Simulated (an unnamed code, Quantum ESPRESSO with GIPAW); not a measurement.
# KAlH4: from the crystal structure to its NMR spectrum, part 2 of 2

The task is to compute the NMR parameters of KAlH4 site by site.

Quantum ESPRESSO with GIPAW; PBEsol.

So far. Step 3 (Shieldings): In this run the largest span is that of K (site symmetry m), with principal values 1193.7, 1194.1 and 1211.0 ppm.

### 4. Electric field gradients

Level of this step: DFT, PBEsol, plane-wave PAW, default files, scalar-relativistic, field gradients (unnamed code).

2H, 39K and 27Al have a quadrupole moment, which couples to the field gradient and broadens the lines. The gradient is a property of the ground-state density and needs no response; it is taken from a second code that counts the whole PAW charge. C_Q = eQV_zz/h, with Q = 0.00285783 barn for 2H, 0.0603 barn for 39K, 0.1466 barn for 27Al.

This step: DFT, PBEsol, plane-wave PAW, default files (PAW set soft_2), scalar-relativistic, field gradients (unnamed code), on the same atoms.

Input file input.yaml:

```yaml
crystal:
  lattice:
    - [8.823, 0.0, 0.0]
    - [0.0, 5.859, 0.0]
    - [0.0, 0.0, 7.387]
  atoms:
    - { symbol: K, position: [0.8235613874, 0.75, 0.8369487522] }
    - { symbol: K, position: [0.1764386126, 0.25, 0.1630512478] }
    - { symbol: K, position: [0.6764386126, 0.25, 0.3369487522] }
    - { symbol: K, position: [0.3235613874, 0.75, 0.6630512478] }
    - { symbol: Al, position: [0.5682356783, 0.25, 0.8223839555] }
    - { symbol: Al, position: [0.4317643217, 0.75, 0.1776160445] }
    - { symbol: Al, position: [0.9317643217, 0.75, 0.3223839555] }
    - { symbol: Al, position: [0.0682356783, 0.25, 0.6776160445] }
    - { symbol: H, position: [0.5950358706, 0.75, 0.0724478734] }
    - { symbol: H, position: [0.4049641294, 0.25, 0.9275521266] }
    - { symbol: H, position: [0.9049641294, 0.25, 0.5724478734] }
    - { symbol: H, position: [0.0950358706, 0.75, 0.4275521266] }
    - { symbol: H, position: [0.9194477896, 0.9766282397, 0.1911674175] }
    - { symbol: H, position: [0.0805522104, 0.4766282397, 0.8088325825] }
    - { symbol: H, position: [0.5805522104, 0.0233717603, 0.6911674175] }
    - { symbol: H, position: [0.4194477896, 0.5233717603, 0.3088325825] }
    - { symbol: H, position: [0.0805522104, 0.0233717603, 0.8088325825] }
    - { symbol: H, position: [0.9194477896, 0.5233717603, 0.1911674175] }
    - { symbol: H, position: [0.4194477896, 0.9766282397, 0.3088325825] }
    - { symbol: H, position: [0.5805522104, 0.4766282397, 0.6911674175] }
    - { symbol: H, position: [0.2121319504, 0.25, 0.5372318202] }
    - { symbol: H, position: [0.7878680496, 0.75, 0.4627681798] }
    - { symbol: H, position: [0.2878680496, 0.75, 0.0372318202] }
    - { symbol: H, position: [0.7121319504, 0.25, 0.9627681798] }
kpoints:
  mp_grid: { grid: [3, 4, 3] }
scf:
  occupations: { method: fixed }
hamiltonian:
  xc: pbesol
output:
  forces: false
  stress: false
  efg: { quadrupole_moments_barn: { K: 0.0603, Al: 0.1466, H: 0.00285783 } }
```

Launch:

```console
$ dft run input.yaml --threads 8 --pin off --max-ram 16384MiB --backend cpu --events-out ev --progress --plain --runs-dir out
```

Output:

```text
[... set-up, SCF cycles and energies left out ...]
--- PAW observables at the nuclei: V_zz in 10²¹ V/m², potentials from the cell's mean, atoms counted from 1 ---
  atom   1  K  V_zz =    +0.464397   η = 0.8317   by run symmetry: allowed   C_q = +0.6771 MHz
  atom   2  K  V_zz =    +0.464397   η = 0.8317   by run symmetry: allowed   C_q = +0.6771 MHz
  atom   3  K  V_zz =    +0.464397   η = 0.8317   by run symmetry: allowed   C_q = +0.6771 MHz
  atom   4  K  V_zz =    +0.464397   η = 0.8317   by run symmetry: allowed   C_q = +0.6771 MHz
  atom   5  Al V_zz =    -0.466598   η = 0.5929   by run symmetry: allowed   C_q = -1.6540 MHz
  atom   6  Al V_zz =    -0.466598   η = 0.5929   by run symmetry: allowed   C_q = -1.6540 MHz
  atom   7  Al V_zz =    -0.466598   η = 0.5929   by run symmetry: allowed   C_q = -1.6540 MHz
  atom   8  Al V_zz =    -0.466598   η = 0.5929   by run symmetry: allowed   C_q = -1.6540 MHz
  atom   9  H  V_zz =    +0.966097   η = 0.0043   by run symmetry: allowed   C_q = +0.0668 MHz
  atom  10  H  V_zz =    +0.966097   η = 0.0043   by run symmetry: allowed   C_q = +0.0668 MHz
  atom  11  H  V_zz =    +0.966097   η = 0.0043   by run symmetry: allowed   C_q = +0.0668 MHz
  atom  12  H  V_zz =    +0.966097   η = 0.0043   by run symmetry: allowed   C_q = +0.0668 MHz
  atom  13  H  V_zz =    +0.822333   η = 0.0337   by run symmetry: allowed   C_q = +0.0568 MHz
  atom  14  H  V_zz =    +0.822333   η = 0.0337   by run symmetry: allowed   C_q = +0.0568 MHz
  atom  15  H  V_zz =    +0.822333   η = 0.0337   by run symmetry: allowed   C_q = +0.0568 MHz
  atom  16  H  V_zz =    +0.822333   η = 0.0337   by run symmetry: allowed   C_q = +0.0568 MHz
  atom  17  H  V_zz =    +0.822333   η = 0.0337   by run symmetry: allowed   C_q = +0.0568 MHz
  atom  18  H  V_zz =    +0.822333   η = 0.0337   by run symmetry: allowed   C_q = +0.0568 MHz
  atom  19  H  V_zz =    +0.822333   η = 0.0337   by run symmetry: allowed   C_q = +0.0568 MHz
  atom  20  H  V_zz =    +0.822333   η = 0.0337   by run symmetry: allowed   C_q = +0.0568 MHz
  atom  21  H  V_zz =    +0.857631   η = 0.0371   by run symmetry: allowed   C_q = +0.0593 MHz
  atom  22  H  V_zz =    +0.857631   η = 0.0371   by run symmetry: allowed   C_q = +0.0593 MHz
  atom  23  H  V_zz =    +0.857631   η = 0.0371   by run symmetry: allowed   C_q = +0.0593 MHz
  atom  24  H  V_zz =    +0.857631   η = 0.0371   by run symmetry: allowed   C_q = +0.0593 MHz
[the lines on potentials at the nuclei are left out]
```

Elapsed: 1.6 s, on 8 threads of Arm Neoverse V2, shared host; peak memory 1.2 GiB.

The same from gipaw.x, job efg, which warns that it leaves out the neighbours' augmentation charge. V_zz in 10²¹ V/m²:

| site | unnamed code | gipaw.x | η_Q, first | η_Q, second |
| --- | --- | --- | --- | --- |
| K | 0.464 | 0.467 | 0.83 | 0.84 |
| Al | -0.467 | -0.432 | 0.59 | 0.58 |
| H(1) | 0.966 | 0.871 | 0.00 | 0.00 |
| H(2) | 0.822 | 0.859 | 0.03 | 0.01 |
| H(3) | 0.858 | 0.865 | 0.04 | 0.03 |

Gradients over 0.05 agree within 10 %.

Among nuclei of half-integer spin the second-order effect is largest for 39K on K (spin 3/2, C_Q 0.68 MHz): at 9.4 T it moves the centre of gravity of the MAS line by -40 ppm from δ_iso, and by a quarter of that at twice the field, by δ_Q = −(3/40)(C_Q/ν0)²(1 + η²/3)[I(I+1) − 3/4]/[I²(2I−1)²] × 10⁶ ppm with ν0 = 18.7 MHz.

### 5. Sites, surroundings and shifts

Spectra are read against a reference compound, and shifts rise as shieldings fall. A slope other than one corrects for the functional's tendency to overstate or understate differences of shielding. For ¹H and ⁷Li, with little paramagnetic shielding, slope and scatter come mostly from geometry, vibration and the shape term.

Shifts follow from reference lines fitted to measured solids with this functional and these files. 1H: δ = (29.71 − σ) / 1.204, zero at TMS, fitted to 11 measured values, from Ca(BH4)2, Ca(OH)2, CsH2PO4, LiBH4, LiH, MgH2, NaH, NaOH and NH4H2PO4, with a scatter of 0.61 ppm r.m.s., with σ taken with the shape term of a sphere (5.2 ppm here); 39K: δ = (1198.6 − σ) / 0.958, zero at aqueous K+, fitted to 4 measured values, from KBr, KCSN, KCl and KF, with a scatter of 1.0 ppm r.m.s. (this compound left out), with σ taken with the shape term of a sphere (5.2 ppm here). Kinds of site that fitted badly were split off after the misses were seen, so the scatter is that of the points kept.

Covalently bonded atoms count as neighbours within 1.18 times the sum of their radii. Otherwise a cation's neighbours lie within 1.2 times its shortest bond (1.3 for large cations, each anion's radius taken off where they differ), and an anion's are the cations that count it.

| site | atom no. | atoms in cell | surroundings | bonds (Å) | δ_iso (ppm) | C_Q (MHz) | η_Q |
| --- | --- | --- | --- | --- | --- | --- | --- |
| K | 1 | 4 | KH10 | 2.66 to 3.23 | -6.5 | 0.68 | 0.83 |
| Al | 5 | 4 | AlH4 | 1.64 to 1.65 | - | -1.65 | 0.59 |
| H(1) | 9 | 4 | bound to Al | 1.637 | 1.92 | 0.067 | 0.00 |
| H(2) | 13 | 8 | bound to Al | 1.648 | 1.92 | 0.057 | 0.03 |
| H(3) | 21 | 4 | bound to Al | 1.639 | 2.01 | 0.059 | 0.04 |

The 3 H sites spread over 0.11 ppm in shielding, from H(3) (least shielded) to H(2).

Simulated spectrum, 1H MAS at 40 kHz, 9.4 T (400.2 MHz), lines broadened by 0.5 ppm; rigid lattice, with dipolar and J couplings left out: a single narrow line at 1.94 ppm.

At this broadening the 3 sites give 1 resolved isotropic line.

Simulated spectrum: 39K fast MAS, 20 T (39.8 MHz), central transition to second order, lines broadened by 3 ppm; rigid lattice, with dipolar and J couplings and satellite transitions left out.

δ (ppm), intensity and a bar:
```
      6.3       0.00 
      4.9       0.00 
      3.4       0.00 
      2.0       0.00 
      0.7       0.00 
     -0.7       0.01 
     -2.1       0.01 
     -3.4       0.02 #
     -4.9       0.05 ##
     -6.3       0.17 #####
     -7.6       0.31 #########
     -9.0       0.41 ############
    -10.4       0.48 ##############
    -11.8       0.57 #################
    -13.2       0.70 #####################
    -14.6       0.90 ###########################
    -15.9       1.00 ##############################
    -16.0       1.00 ##############################
    -17.3       0.85 #########################
    -18.7       0.54 ################
    -20.1       0.37 ###########
    -21.4       0.31 #########
    -22.9       0.27 ########
    -24.3       0.22 #######
    -25.7       0.14 ####
    -27.0       0.06 ##
    -28.4       0.02 #
    -29.8       0.01 
    -31.2       0.01 
    -32.6       0.00 
    -34.0       0.00 
    -35.3       0.00 
    -36.7       0.00 
    -38.1       0.00 
    -39.4       0.00
```

Most prominent maxima (ppm: height): -15.9: 1.00.

### 6. Outcome

| Item | Value |
| --- | --- |
| 1H shift | 2.01, 1.92, 1.92 ppm |
| 2H size of C_Q | 0.059, 0.067, 0.057 MHz |
| 39K shift | -6.5 ppm |
| 39K size of C_Q | 0.68 MHz |
| 27Al shielding without shape term | 448.3 ppm |
| 27Al size of C_Q | 1.65 MHz |

What this shows: 1H has 3 sites, in the ratio 1:1:2: H(3) (bound to Al) at a shift of 2.01, H(1) (bound to Al) at a shift of 1.92 and H(2) (bound to Al) at a shift of 1.92 ppm. The closest two lie 0.0019 ppm apart, less than the scatter of the reference line; errors within one crystal cancel in part, but their order is not certain. 39K has one site (KH10), with isotropic shift -6.5 ppm and C_Q 0.68 MHz. No sound run at another cutoff or mesh is at hand, so convergence rests on the f-sum rule and on experience with these files. Hydrogen's values are less sure: spans of ¹H carry errors of some ppm on PAW files, the bulk susceptibility matters on its narrow scale, and it is treated as a fixed classical nucleus at 0 K. The reference line is applied to K outside the kinds of site or the range that it was fitted on, so that the measured shift can be met; the miss may be far above the line's scatter. This build of gipaw.x prints that it is not audited and that its numbers are no references by themselves. It also reports spline_ps as false although the input sets it; why was not traced.

[Banner, clock, file and message-heading lines were taken out of the pw.x and gipaw.x logs.]

[Logs are printed without paths, hosts, clocks, repeated set-up lines and the standing remarks that a program may print on its own settings, such as how far it seeks lower states.]

[Hosts, paths, dates, database ids (printed as entryN), source tags and the programs' standing remarks are cut or masked in the printed files.]

[Where no reference line passes its bar on scatter, no shift is given, so a measured shift of this compound may stand uncompared.]

[This study's Quantum ESPRESSO runs used a patched development version (8.0dev).]
